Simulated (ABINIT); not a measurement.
# Quasiparticle gap of Ag3SI (Pm-3m) in ABINIT, part 2 of 3

How does a plane-wave GW calculation on Ag3SI (Pm-3m) run from the first input to the gap?

ABINIT 10.8.3; PBEsol and many-body steps on it, plane waves. Known limits of the many-body steps: not at the basis limit; d shell near the gap, gap tends to lie low; no spin-orbit coupling; coarse k mesh.

So far. Step 2 (Ground state): The gap is indirect, with the least direct gap 0.23 eV higher.

### 3. Bands along the symmetry lines

Level of this step: DFT, PBEsol, plane waves, norm-conserving pseudopotentials (ABINIT).

Levels along a band path, at the cheap level, show where the edges lie and whether the meshes to come will hold them.

File run.abi:

```
acell 3*1.0 Angstrom
rprim 
  4.890000000000 0.000000000000 0.000000000000
  0.000000000000 4.890000000000 0.000000000000
  0.000000000000 0.000000000000 4.890000000000
ntypat 3
znucl 47 16 53
natom 5
typat 1 1 1 2 3
xred 
  0.500000000000 0.500000000000 0.000000000000
  0.000000000000 0.500000000000 0.500000000000
  0.500000000000 0.000000000000 0.500000000000
  0.500000000000 0.500000000000 0.500000000000
  0.000000000000 0.000000000000 0.000000000000
pp_dirpath "pseudos"
pseudos "Ag.upf, S.upf, I.upf"
ecut 37
iscf -2
irdden 1
kptopt 0
nkpt 50
kpt 
  0.00000000 0.00000000 0.00000000
  0.00000000 0.06250000 0.00000000
  0.00000000 0.12500000 0.00000000
  0.00000000 0.18750000 0.00000000
  0.00000000 0.25000000 0.00000000
  0.00000000 0.31250000 0.00000000
  0.00000000 0.37500000 0.00000000
  0.00000000 0.43750000 0.00000000
  0.00000000 0.50000000 0.00000000
  0.06250000 0.50000000 0.00000000
  0.12500000 0.50000000 0.00000000
  0.18750000 0.50000000 0.00000000
  0.25000000 0.50000000 0.00000000
  0.31250000 0.50000000 0.00000000
  0.37500000 0.50000000 0.00000000
  0.43750000 0.50000000 0.00000000
  0.50000000 0.50000000 0.00000000
  0.43750000 0.43750000 0.00000000
  0.37500000 0.37500000 0.00000000
  0.31250000 0.31250000 0.00000000
  0.25000000 0.25000000 0.00000000
  0.18750000 0.18750000 0.00000000
  0.12500000 0.12500000 0.00000000
  0.06250000 0.06250000 0.00000000
  0.00000000 0.00000000 0.00000000
  0.06250000 0.06250000 0.06250000
  0.12500000 0.12500000 0.12500000
  0.18750000 0.18750000 0.18750000
  0.25000000 0.25000000 0.25000000
  0.31250000 0.31250000 0.31250000
  0.37500000 0.37500000 0.37500000
  0.43750000 0.43750000 0.43750000
  0.50000000 0.50000000 0.50000000
  0.43750000 0.50000000 0.43750000
  0.37500000 0.50000000 0.37500000
  0.31250000 0.50000000 0.31250000
  0.25000000 0.50000000 0.25000000
  0.18750000 0.50000000 0.18750000
  0.12500000 0.50000000 0.12500000
  0.06250000 0.50000000 0.06250000
  0.00000000 0.50000000 0.00000000
  0.50000000 0.50000000 0.50000000
  0.50000000 0.50000000 0.43750000
  0.50000000 0.50000000 0.37500000
  0.50000000 0.50000000 0.31250000
  0.50000000 0.50000000 0.25000000
  0.50000000 0.50000000 0.18750000
  0.50000000 0.50000000 0.12500000
  0.50000000 0.50000000 0.06250000
  0.50000000 0.50000000 0.00000000
istwfk *1
nband 42
nbdbuf 2
tolwfr 1e-08
nstep 40
prtwf 0
prtvol 0
indata_prefix "in"
outdata_prefix "out"
tmpdata_prefix "tmp"
```

Run with:

```console
> OMP_NUM_THREADS=1 mpirun -n 4 abinit run.abi > log
```

Numbers of over 12 decimals in the logs are rounded to 6 here.

The log of the run:

```text
.Version 10.8.3 of ABINIT. v10.8.2 released Aug 2026.

 Symmetries : space group Pm -3 m (#221); Bravais cP (primitive cubic)
[... echo of the input left out ...]
== DATASET  1 ==================================================================
-   mpi_nproc: 4, omp_nthreads: 1 (-1 if OMP is not activated)

--- !DatasetInfo
iteration_state: {dtset: 1, }
dimensions: {natom: 5, nkpt: 50, mband: 42, nsppol: 1, nspinor: 1, nspden: 1, mpw: 8518, }
cutoff_energies: {ecut:  37.0, pawecutdg:  -1.0, }
electrons: {nelect:   7.00000000E+01, charge:   0.00000000E+00, occopt:   1.00000000E+00, tsmear:   1.00000000E-02, }

 Real(R)+Recip(G) space primitive vectors, cartesian coordinates (Bohr,Bohr^-1):
 R(1)=  9.2407608  0.0000000  0.0000000  G(1)=  0.1082162  0.0000000  0.0000000
 R(2)=  0.0000000  9.2407608  0.0000000  G(2)=  0.0000000  0.1082162  0.0000000
 R(3)=  0.0000000  0.0000000  9.2407608  G(3)=  0.0000000  0.0000000  0.1082162
 Unit cell volume ucvol=  7.8908389E+02 bohr^3
 Angles (23,13,12)=  9.00000000E+01  9.00000000E+01  9.00000000E+01 degrees

 getcut: wavevector=  0.0000  0.0000  0.0000  ngfft=  54  54  54
         ecut(hartree)=     37.000   => boxcut(ratio)=   2.13413

--- Pseudopotential description ------------------------------------------------
- Ag Generated using ONCVPSP code by D. R. Hamann
- 47.00000  19.00000  180301                  znucl, zion, pspdat
12 -116133 2 -1 1538                          pspcod,pspxc,lmax,lloc,mmax
     nproj     2     2     2
  pspatm : epsatm=   27.64581140
         --- l  ekb(1:nproj) -->
             0    9.559407   -0.398585
             1    3.418858   -0.136622
             2   -1.644397   -0.401551
 pspatm: atomic psp has been read  and splines computed

- S Generated using ONCVPSP code by D. R. Hamann
- 16.00000   6.00000  180301                  znucl, zion, pspdat
12 -116133 2 -1 1146                          pspcod,pspxc,lmax,lloc,mmax
     nproj     2     2     2
  pspatm : epsatm=    8.71840686
         --- l  ekb(1:nproj) -->
[...]
pspatm: atomic psp has been read  and splines computed

- I Generated using ONCVPSP code by D. R. Hamann
- 53.00000   7.00000  180301                  znucl, zion, pspdat
12 -116133 2 -1 1182                          pspcod,pspxc,lmax,lloc,mmax
     nproj     2     2     2
  pspatm : epsatm=   18.14238455
         --- l  ekb(1:nproj) -->
[...]
pspatm: atomic psp has been read  and splines computed

--------------------------------------------------------------------------------

================================================================================
 prteigrs : about to open file out_EIG
 Non-SCF case, kpt    1 (  0.00000  0.00000  0.00000), residuals and eigenvalues=
  2.81E-09  2.44E-09  7.09E-09  2.63E-09  4.13E-09  8.92E-09  3.89E-09  3.31E-09
  9.80E-09  2.60E-09  5.02E-09  6.70E-09  2.46E-09  3.11E-09  3.94E-09  4.94E-09
[...]
Non-SCF case, kpt   49 (  0.50000  0.50000  0.06250), residuals and eigenvalues=
[...]
Non-SCF case, kpt   50 (  0.50000  0.50000  0.00000), residuals and eigenvalues=
[...]
1.1590E-01  1.5756E-01  1.8370E-01  2.1113E-01  2.1113E-01  2.4437E-01
  2.7948E-01  3.7740E-01  3.7740E-01  4.4928E-01  4.4928E-01  4.9339E-01

--- !ResultsGS
iteration_state: {dtset: 1, }
comment   : Summary of ground state results
lattice_vectors:
- [  9.2407608,   0.0000000,   0.0000000, ]
- [  0.0000000,   9.2407608,   0.0000000, ]
- [  0.0000000,   0.0000000,   9.2407608, ]
lattice_lengths: [   9.24076,    9.24076,    9.24076, ]
lattice_angles: [ 90.000,  90.000,  90.000, ] # degrees, (23, 13, 12)
lattice_volume:   7.8908389E+02
convergence: {deltae:  0.000E+00, res2:  0.000E+00, residm:  9.998E-09, diffor:  0.000E+00, }
etotal    :  -4.88658637E+02
entropy   :   0.00000000E+00
fermie    :   2.11133888E-01
cartesian_stress_tensor: null
pressure_GPa: null
xred      :
- [  5.0000E-01,   5.0000E-01,   0.0000E+00, Ag]
- [  0.0000E+00,   5.0000E-01,   5.0000E-01, Ag]
- [  5.0000E-01,   0.0000E+00,   5.0000E-01, Ag]
- [  5.0000E-01,   5.0000E-01,   5.0000E-01,  S]
- [  0.0000E+00,   0.0000E+00,   0.0000E+00,  I]
cartesian_forces: null
force_length_stats: {min: null, max: null, mean: null, }

 Integrated electronic density in atomic spheres:
 ------------------------------------------------
 Atom  Sphere_radius  Integrated_density
[...]
================================================================================

 ----iterations are completed or convergence reached----

 Mean square residual over all n,k,spin=   58.142E-10; max=  99.982E-10
 reduced coordinates (array xred) for    5 atoms
[...]
0.500000000000      0.500000000000      0.500000000000
       0.000000000000      0.000000000000      0.000000000000

 cartesian coordinates (angstrom) at end:
    1      2.445000     2.445000     0.000000
    2      0.000000     2.445000     2.445000
    3      2.445000     0.000000     2.445000
    4      2.445000     2.445000     2.445000
    5      0.000000     0.000000     0.000000
 length scales=  1.889726125908  1.889726125908  1.889726125908 bohr
              =  1.000000000000  1.000000000000  1.000000000000 angstroms
 prteigrs : about to open file out_EIG
 Eigenvalues (hartree) for nkpt=  50  k points:
 kpt#   1, nband= 42, wtk=  1.00000, kpt=  0.0000  0.0000  0.0000 (reduced coord)
[...]
kpt#   2, nband= 42, wtk=  1.00000, kpt=  0.0000  0.0625  0.0000 (reduced coord)
[...]
kpt#   3, nband= 42, wtk=  1.00000, kpt=  0.0000  0.1250  0.0000 (reduced coord)
[...]
kpt#  49, nband= 42, wtk=  1.00000, kpt=  0.5000  0.5000  0.0625 (reduced coord)
[...]
0.44863    0.49271
 kpt#  50, nband= 42, wtk=  1.00000, kpt=  0.5000  0.5000  0.0000 (reduced coord)
[...]
0.08765    0.08925    0.09069    0.09152    0.09654    0.11590    0.11590    0.15756
   0.18370    0.21113    0.21113    0.24437    0.27948    0.37740    0.37740    0.44928
   0.44928    0.49339

== END DATASET(S) ==============================================================
================================================================================

 -outvars: echo values of variables after computation  --------
            nband          42
             nkpt          50
          spgroup         221
 [... the other variables as echoed above ...]

 Calculation completed.
```

Run time: 3.9 min. Hardware: 4 MPI ranks of Intel Xeon Platinum 8175M at 2.50GHz (Skylake/Cascade Lake), shared host; peak memory 0.61 GiB; 16 min of CPU time.

Numbers from this step:

| Item | Value |
| --- | --- |
| gap | 0.6743 eV |
| k of the valence top | 0.5, 0.5, 0 |
| k of the conduction bottom | 0, 0, 0 |
| least direct gap | 0.9045 eV |

The gap is 0.674 eV, as in the run before at this level.

Electronic bands along the path, in eV, zero at the top of the highest filled band:

| point | band 32 | band 33 | band 34 | band 35 | band 36 | band 37 | band 38 | band 39 |
| --- | --- | --- | --- | --- | --- | --- | --- | --- |
| Γ | -2.85 | -1.69 | -1.69 | -1.69 | 0.67 | 1.96 | 1.96 | 7.60 |
| halfway | -2.51 | -1.73 | -1.43 | -1.43 | 2.00 | 2.17 | 3.04 | 5.53 |
| X | -2.11 | -1.74 | -1.24 | -1.24 | 2.54 | 3.25 | 4.29 | 4.40 |
| halfway | -1.77 | -1.00 | -0.71 | -0.57 | 1.76 | 3.11 | 4.00 | 4.96 |
| M | -1.46 | -0.75 | 0.00 | 0.00 | 0.90 | 1.86 | 4.52 | 4.52 |
| halfway | -2.12 | -1.21 | -1.17 | -0.77 | 2.03 | 2.89 | 3.59 | 4.77 |
| Γ | -2.85 | -1.69 | -1.69 | -1.69 | 0.67 | 1.96 | 1.96 | 7.60 |
| halfway | -2.34 | -0.93 | -0.93 | -0.40 | 3.11 | 3.44 | 3.44 | 3.89 |
| R | -2.92 | -1.07 | -1.07 | -1.07 | 4.89 | 4.89 | 4.89 | 5.29 |
| halfway | -1.92 | -1.33 | -0.44 | -0.26 | 2.68 | 3.28 | 3.48 | 4.54 |
| X | -2.11 | -1.74 | -1.24 | -1.24 | 2.54 | 3.25 | 4.29 | 4.40 |
| jump to R | -2.92 | -1.07 | -1.07 | -1.07 | 4.89 | 4.89 | 4.89 | 5.29 |
| halfway | -1.91 | -1.23 | -0.53 | -0.53 | 2.63 | 3.47 | 4.49 | 4.49 |
| M | -1.46 | -0.75 | 0.00 | 0.00 | 0.90 | 1.86 | 4.52 | 4.52 |

### 4. Empty states on the mesh, 2×2×2 mesh, 246 bands

The sums over transitions need many empty states on a uniform mesh; this step solves for them.

File run.abi:

```
acell 3*1.0 Angstrom
rprim 
  4.890000000000 0.000000000000 0.000000000000
  0.000000000000 4.890000000000 0.000000000000
  0.000000000000 0.000000000000 4.890000000000
ntypat 3
znucl 47 16 53
natom 5
typat 1 1 1 2 3
xred 
  0.500000000000 0.500000000000 0.000000000000
  0.000000000000 0.500000000000 0.500000000000
  0.500000000000 0.000000000000 0.500000000000
  0.500000000000 0.500000000000 0.500000000000
  0.000000000000 0.000000000000 0.000000000000
pp_dirpath "pseudos"
pseudos "Ag.upf, S.upf, I.upf"
ecut 37
ngkpt 2 2 2
nshiftk 1
shiftk 0 0 0
kptopt 1
chksymbreak 0
iscf -2
irdden 1
istwfk *1
nband 246
nbdbuf 22
tolwfr 1e-09
nstep 60
prtvol 0
indata_prefix "in"
outdata_prefix "out"
tmpdata_prefix "tmp"
```

The log of the run:

```text
.Version 10.8.3 of ABINIT. v10.8.2 released Aug 2026.

 Symmetries : space group Pm -3 m (#221); Bravais cP (primitive cubic)
[... echo of the input left out ...]
== DATASET  1 ==================================================================
-   mpi_nproc: 4, omp_nthreads: 1 (-1 if OMP is not activated)

--- !DatasetInfo
iteration_state: {dtset: 1, }
dimensions: {natom: 5, nkpt: 4, mband: 246, nsppol: 1, nspinor: 1, nspden: 1, mpw: 8480, }
cutoff_energies: {ecut:  37.0, pawecutdg:  -1.0, }
electrons: {nelect:   7.00000000E+01, charge:   0.00000000E+00, occopt:   1.00000000E+00, tsmear:   1.00000000E-02, }

 Real(R)+Recip(G) space primitive vectors, cartesian coordinates (Bohr,Bohr^-1):
 R(1)=  9.2407608  0.0000000  0.0000000  G(1)=  0.1082162  0.0000000  0.0000000
 R(2)=  0.0000000  9.2407608  0.0000000  G(2)=  0.0000000  0.1082162  0.0000000
 R(3)=  0.0000000  0.0000000  9.2407608  G(3)=  0.0000000  0.0000000  0.1082162
 Unit cell volume ucvol=  7.8908389E+02 bohr^3
 Angles (23,13,12)=  9.00000000E+01  9.00000000E+01  9.00000000E+01 degrees

 getcut: wavevector=  0.0000  0.0000  0.0000  ngfft=  54  54  54
         ecut(hartree)=     37.000   => boxcut(ratio)=   2.13413

--- Pseudopotential description ------------------------------------------------
- Ag Generated using ONCVPSP code by D. R. Hamann
- 47.00000  19.00000  180301                  znucl, zion, pspdat
12 -116133 2 -1 1538                          pspcod,pspxc,lmax,lloc,mmax
     nproj     2     2     2
  pspatm : epsatm=   27.64581140
         --- l  ekb(1:nproj) -->
             0    9.559407   -0.398585
             1    3.418858   -0.136622
             2   -1.644397   -0.401551
 pspatm: atomic psp has been read  and splines computed

- S Generated using ONCVPSP code by D. R. Hamann
- 16.00000   6.00000  180301                  znucl, zion, pspdat
12 -116133 2 -1 1146                          pspcod,pspxc,lmax,lloc,mmax
     nproj     2     2     2
  pspatm : epsatm=    8.71840686
         --- l  ekb(1:nproj) -->
[...]
pspatm: atomic psp has been read  and splines computed

- I Generated using ONCVPSP code by D. R. Hamann
- 53.00000   7.00000  180301                  znucl, zion, pspdat
12 -116133 2 -1 1182                          pspcod,pspxc,lmax,lloc,mmax
     nproj     2     2     2
  pspatm : epsatm=   18.14238455
         --- l  ekb(1:nproj) -->
[...]
pspatm: atomic psp has been read  and splines computed

--------------------------------------------------------------------------------

================================================================================
 prteigrs : about to open file out_EIG
 Non-SCF case, kpt    1 (  0.00000  0.00000  0.00000), residuals and eigenvalues=
  1.82E-10  5.97E-10  8.35E-10  2.69E-10  4.80E-10  4.84E-10  2.84E-10  5.71E-10
  6.25E-10  2.14E-10  5.41E-10  3.72E-10  3.41E-10  4.20E-10  1.25E-10  2.18E-10
  4.24E-10  2.86E-10  4.26E-10  8.07E-10  1.00E-10  1.77E-10  1.21E-10  1.47E-10
[...]
3.85E-06  2.21E-05  9.70E-05  1.76E-05  2.07E-05  7.77E-05
 -3.1318E+00 -3.1318E+00 -3.1318E+00 -1.7942E+00 -1.7942E+00 -1.7942E+00
 -1.7904E+00 -1.7904E+00 -1.7904E+00 -1.7903E+00 -1.7903E+00 -1.7903E+00
[...]
3.0231E+00  3.0232E+00  3.0233E+00  3.0593E+00  3.0601E+00  3.0603E+00
 prteigrs : prtvol=0 or 1, do not print more k-points.

--- !ResultsGS
iteration_state: {dtset: 1, }
comment   : Summary of ground state results
lattice_vectors:
- [  9.2407608,   0.0000000,   0.0000000, ]
- [  0.0000000,   9.2407608,   0.0000000, ]
- [  0.0000000,   0.0000000,   9.2407608, ]
lattice_lengths: [   9.24076,    9.24076,    9.24076, ]
lattice_angles: [ 90.000,  90.000,  90.000, ] # degrees, (23, 13, 12)
lattice_volume:   7.8908389E+02
convergence: {deltae:  0.000E+00, res2:  0.000E+00, residm:  9.988E-10, diffor:  0.000E+00, }
etotal    :  -4.88658637E+02
entropy   :   0.00000000E+00
fermie    :   2.11133888E-01
cartesian_stress_tensor: null
pressure_GPa: null
xred      :
- [  5.0000E-01,   5.0000E-01,   0.0000E+00, Ag]
- [  0.0000E+00,   5.0000E-01,   5.0000E-01, Ag]
- [  5.0000E-01,   0.0000E+00,   5.0000E-01, Ag]
- [  5.0000E-01,   5.0000E-01,   5.0000E-01,  S]
- [  0.0000E+00,   0.0000E+00,   0.0000E+00,  I]
cartesian_forces: null
force_length_stats: {min: null, max: null, mean: null, }

 Integrated electronic density in atomic spheres:
 ------------------------------------------------
 Atom  Sphere_radius  Integrated_density
[...]
================================================================================

 ----iterations are completed or convergence reached----

 Mean square residual over all n,k,spin=   45.868E-11; max=  99.881E-11
 reduced coordinates (array xred) for    5 atoms
[...]
0.500000000000      0.500000000000      0.500000000000
       0.000000000000      0.000000000000      0.000000000000

 cartesian coordinates (angstrom) at end:
    1      2.445000     2.445000     0.000000
    2      0.000000     2.445000     2.445000
    3      2.445000     0.000000     2.445000
    4      2.445000     2.445000     2.445000
    5      0.000000     0.000000     0.000000
 length scales=  1.889726125908  1.889726125908  1.889726125908 bohr
              =  1.000000000000  1.000000000000  1.000000000000 angstroms
 prteigrs : about to open file out_EIG
 Eigenvalues (hartree) for nkpt=   4  k points:
 kpt#   1, nband=246, wtk=  0.12500, kpt=  0.0000  0.0000  0.0000 (reduced coord)
[...]
2.86678    2.87467    2.87467    2.91904    2.95261    2.95261    2.95261    2.96582
   2.96582    2.96582    2.98734    2.98735    2.98736    2.99350    2.99350    2.99352
   3.02311    3.02317    3.02333    3.05932    3.06008    3.06025
 prteigrs : prtvol=0 or 1, do not print more k-points.

== END DATASET(S) ==============================================================
================================================================================

 -outvars: echo values of variables after computation  --------
            nband         246
             nkpt           4
          spgroup         221
 [... the other variables as echoed above ...]

 Calculation completed.
```

Elapsed: 3.5 min, on 4 MPI ranks; peak memory 0.58 GiB; 14 min of CPU time.

This step gave:

```
gap                                                           : 0.6743 eV
k of the valence top                                          : 0.5, 0.5, 0
k of the conduction bottom                                    : 0, 0, 0
least direct gap                                              : 0.9045 eV
k points computed                                             : 4
lowest point of the top converged band, above the valence top : 72.2383 eV
```

On this mesh the gap is 0.674 eV.

### 5. Screening, 2×2×2 mesh, 224 bands, screening to 176.9 eV

The RPA dielectric matrix is built and inverted for each q.

This step: RPA screening on PBEsol, plane waves, norm-conserving pseudopotentials.

Changes to run.abi since step 4:

```diff
@@ -23,10 +23,11 @@
 chksymbreak 0
-iscf -2
-irdden 1
 istwfk *1
-nband 246
-nbdbuf 22
-tolwfr 1e-09
-nstep 60
-prtvol 0
+occopt 1
+irdwfk 1
+optdriver 3
+nband 224
+ecuteps 6.5
+inclvkb 2
+awtr 1
+symchi 1
 indata_prefix "in"
```

The log of the run:

```text
.Version 10.8.3 of ABINIT. v10.8.2 released Aug 2026.

 Symmetries : space group Pm -3 m (#221); Bravais cP (primitive cubic)
[... echo of the input left out ...]
== DATASET  1 ==================================================================
-   mpi_nproc: 4, omp_nthreads: 1 (-1 if OMP is not activated)

--- !DatasetInfo
iteration_state: {dtset: 1, }
dimensions: {natom: 5, nkpt: 4, mband: 224, nsppol: 1, nspinor: 1, nspden: 1, mpw: 8480, }
cutoff_energies: {ecut:  37.0, pawecutdg:  -1.0, }
electrons: {nelect:   7.00000000E+01, charge:   0.00000000E+00, occopt:   1.00000000E+00, tsmear:   1.00000000E-02, }

 SCREENING: Calculation of the susceptibility and dielectric matrices

 Based on a program developped by R.W. Godby, V. Olevano, G. Onida, and L. Reining.
 Incorporated in ABINIT by V. Olevano, G.-M. Rignanese, and M. Torrent.
.Using double precision arithmetic ; gwpc =  8

[... cell and pseudopotentials left out ...]
--------------------------------------------------------------------------------

 ==== K-mesh for the wavefunctions ====
 Number of points in the irreducible wedge :     4
[... list of points left out ...]
 Together with 48 symmetry operations and time-reversal symmetry
 yields     8 points in the full Brillouin Zone.

 ==== Q-mesh for the screening function ====
 Number of points in the irreducible wedge :     4
[... list of points left out ...]
 Together with 48 symmetry operations and time-reversal symmetry
 yields     8 points in the full Brillouin Zone.

 setmesh: FFT mesh size selected  =    36x   36x   36
          total number of points  =        46656

 vcoul_init : cutoff-mode = AUXILIARY_FUNCTION
 q-points for optical limit:   1
     1)      0.000010    0.000020    0.000030

- screening: taking advantage of time-reversal symmetry
- Maximum band index for partially occupied states nbvw = 35
- Remaining bands to be divided among processors   nbcw = 189
- Number of bands treated by each node ~47

 Number of electrons calculated from density =   70.0000; Expected =   70.0000
 average of density, n =  0.088710
 r_s =    1.3910
 omega_plasma =   28.7305 [eV]

 calculating chi0 at frequencies [eV] :
  1    0.000000E+00    0.000000E+00
  2    0.000000E+00    2.873049E+01

--------------------------------------------------------------------------------
  q-point number  1        q = ( 0.000000, 0.000000, 0.000000) [r.l.u.]
--------------------------------------------------------------------------------
[... chi0 elements left out ...]
 For q-point:  0.000010 0.000020 0.000030
  dielectric constant =  22.5054
  dielectric constant without local fields =  24.1324

  Average fulfillment of the sum rule on Im[epsilon] for q-point    1 :     63.90  [%]
[... wings left out ...]
  q-point number  2        q = ( 0.500000, 0.000000, 0.000000) [r.l.u.]
--------------------------------------------------------------------------------
[... chi0 elements left out ...]
  Average fulfillment of the sum rule on Im[epsilon] for q-point    2 :     70.16  [%]

 [... 2 further q-points ...]
```

It took 2.8 min on 4 MPI ranks; peak memory 1.7 GiB.

This step gave:

| Property | Result |
| --- | --- |
| ε∞ with local fields, on this mesh, along the program's q direction | 22.51 |
| the same without local fields | 24.13 |
| plasma frequency | 28.73 eV |
| plane waves in the screening matrix | 619 |

Local fields lower ε∞ by 7 %. On a Γ-centred mesh this coarse the value itself is usually too large, while a short band sum pulls it down.

(Part 2 of 3 ends here.)

[Paths, hosts, dates, memory and timing lines, banners, echoed tables and standing remarks are left out of the program output.]

[Logs are printed without paths, hosts, clocks, repeated set-up lines and the standing remarks that a program may print on its own settings, such as how far it seeks lower states.]

[Runs of the session that timed out or met a known fault of the program may be left out.]

[Hosts, paths, dates, database ids (printed as entryN), source tags and the programs' standing remarks are cut or masked in the printed files.]

[G0W0 gaps are taken among the corrected bands and points alone; a level outside them can change the order at an edge.]

[Where the unnamed code stands beside ABINIT at settings called matched, ABINIT's density can come from a denser mesh and the files from another edition; pairs whose starting gaps differed by over 0.03 eV were left out, so agreement reads better than it is.]
